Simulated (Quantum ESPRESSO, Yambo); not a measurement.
Two runs on GaN (P6_3mc).

The database entry behind the starting cell differs from later determinations by our own check (about 0.3 % short, ideal inner coordinate), so it need not match the best structure at ambient conditions.

The structure is hexagonal, space group P6_3mc (No. 186). The conventional cell has a = 3.180 Å, b = 3.180 Å, c = 5.166 Å, α = 90.00°, β = 90.00°, γ = 120.00°. Nearest to Ga lie 4 N at 1.94 to 1.95 Å. N has 4 Ga at 1.94 to 1.95 Å nearest. Farther neighbours and most contacts between anions are not listed.

```xyz
4
Lattice="3.1800 0.0000 0.0000 -1.5900 2.7540 0.0000 0.0000 0.0000 5.1660" Properties=species:S:1:pos:R:3 pbc="T T T"
Ga    0.0000    1.8360    0.0000
Ga    1.5900    0.9180    2.5830
N     0.0000    1.8360    1.9373
N     1.5900    0.9180    4.5203
```

The cell and positions come from the Crystallography Open Database and are kept as given unless a step says otherwise.

The first (Yambo, G0W0 on PBE, norm-conserving files, 6×6×4 mesh, 102 bands, screening to 156.5 eV, Godby-Needs plasmon pole) moved the gap on the mesh from 2.00 eV to 2.86 eV.

Question: What gap does the second give (Yambo, one-shot Hartree-Fock on PBE, norm-conserving files, 6×6×4 mesh, 102 bands, static)?

9.44 eV, that is +6.59 eV from the first. Without screening, exchange opens the gap far too much.

The many-body steps are scalar-relativistic: spin-orbit coupling is not in them.

Wall times in the study that this comes from, which may hold more runs than are used here (GaN, 4 atoms, k-mesh 6×6×4, cutoff 104 Ry), all on 4 MPI ranks of Arm Neoverse V2, shared host:

| program | run | level | bands | screening cutoff | frequencies | wall time |
| --- | --- | --- | --- | --- | --- | --- |
| Quantum ESPRESSO's pw.x | SCF | PBE | – | – | – | 16 s |
| Quantum ESPRESSO's pw.x | states at fixed density | PBE | 214 | – | – | 58 s |

Each time is that of one step. Some steps read the files of earlier runs, which need not all be listed here.

[Paths, hosts, dates, memory and timing lines, banners, echoed tables and standing remarks are left out of the program output.]

[Logs are printed without paths, hosts, clocks, repeated set-up lines and the standing remarks that a program may print on its own settings, such as how far it seeks lower states.]

[Runs of the session that timed out or met a known fault of the program may be left out.]

[Hosts, paths, dates, database ids (printed as entryN), source tags and the programs' standing remarks are cut or masked in the printed files.]

[This study's Quantum ESPRESSO runs used version 7.5.]
